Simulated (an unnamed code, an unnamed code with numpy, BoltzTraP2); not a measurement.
# Cu2O (Cuprite): electron mobility, acoustic against temperature, fitted and tested on a withheld row

The database entry behind the starting cell differs from later determinations by our own check (0.1 to 0.3 % short, probably kX units), so it need not match the best structure at ambient conditions.

System: Cu2O (Cuprite), 4 Cu and 2 O in the cell, space group Pn-3m. Cell as run: a = 4.260, b = 4.260, c = 4.260 Å, angles 90.0, 90.0, 90.0°, 6 atoms. From the study “Cu2O (Cuprite): polar coupling, polarons and model mobilities”.

Method: DFT PBEsol, scalar-relativistic, plane waves, PAW (unnamed code). Settings shared by all rows: cutoff 420 eV. The relaxation-time mobilities include in-scattering, computed again from the inputs after a first pass without it. The continuum model cannot tell whether a carrier traps itself on a few atoms, as holes do in many halides and oxides. Two models stand side by side: the polaron model dresses the carrier and counts polar modes alone, while the relaxation-time model keeps the bare mass and adds acoustic and impurity scattering, so their mobilities need not agree. Hellwarth's formula also reads low where kT is well under the phonon energy, by about 3kT/2ħω. These are closed-form models on parabolic, isotropic bands, good for trends.

Models at n = N_ionised = 1e16 cm^-3; no intervalley or optical deformation scattering.

Computed values, one withheld:

```csv
temperature (K),"electron mobility, acoustic (cm²/Vs)"
100,1490
150,810
200,526
300,286
400,186
500,133
700,?
```

Q: Choose a law, fit it, and give the withheld electron mobility, acoustic (temperature = 700 K).

**Law.** Phonon-limited mobilities often follow a power of the temperature over a limited range, a straight line of ln μ against ln T. Only rows from 200 K up are used. In symbols, ln μ = c0 + c1 ln T, with electron mobility, acoustic in cm²/Vs.

**Fit.** Least squares on 4 rows: the means are 5.80205 for ln T and 5.50932 for ln μ; the sums about the means are Sxx = 0.469506 and Sxy = -0.704345. So c1 = Sxy/Sxx = -1.5002 and c0 = 5.50932 − c1 × 5.80205 = 14.213.

```csv
temperature (K),ln T,ln μ,computed,fit,computed − fit
200,5.2983,6.2653,526,525.6,0.4
300,5.7038,5.6560,286,286.0,0.0
400,5.9915,5.2257,186,185.8,0.2
500,6.2146,4.8903,133,132.9,0.1
```

The exponent is c1 = -1.5, so μ goes as T^-1.5 over this range. This recovers the T^(−3/2) law that the deformation-potential formula has built in.

**Prediction.** At temperature = 700 K, ln T = 6.5511, the fit gives ln μ = 4.3850, so the law predicts 80.2 cm²/Vs. The computed value is 80 cm²/Vs, within one unit of its last digit of the prediction. The row lies beyond the fitted rows, so this is an extrapolation.

Wall times in the study that this comes from, which may hold more runs than are used here (PBEsol, Cu2O, 6 atoms), all on 4 threads of Arm Neoverse V2, shared host:

| program | run | k-mesh | cutoff | dense mesh | runs | wall time |
| --- | --- | --- | --- | --- | --- | --- |
| unnamed code | SCF | 4×4×4 | 420 eV | – | 1 | 1.2 s |
| unnamed code | SCF | 8×8×8 | 420 eV | – | 1 | 2.3 s |
| unnamed code | SCF, dense-mesh levels and bands, from a saved state | 8×8×8 | 420 eV | 12×12×12 | 1 | 5.5 s |
| unnamed code | SCF and states at listed k-points, from a saved state | 8×8×8 | 420 eV | – | 1 | 7.3 s |
| BoltzTraP2 | BoltzTraP2 interpolation and integration | – | – | 12×12×12 | 1 | 5 s |
| unnamed code | SCF and states at listed k-points | 6×6×6 | 420 eV | – | 4 | 1.7 to 3.4 s each |
| unnamed code | SCF | 6×6×6 | 420 eV | – | 1 | 1.4 s |
| unnamed code | relaxation of atoms and states at listed k-points | 6×6×6 | 420 eV | – | 2 | 10 s each |
| unnamed code | DFPT phonons | 8×8×8 | 420 eV | – | 1 | 98 s |

[Launcher and loader lines and one remark on files are left out of these logs.]

[Logs are printed without paths, hosts, clocks, repeated set-up lines and the standing remarks that a program may print on its own settings, such as how far it seeks lower states.]

[Hosts, paths, dates, database ids (printed as entryN), source tags and the programs' standing remarks are cut or masked in the printed files.]
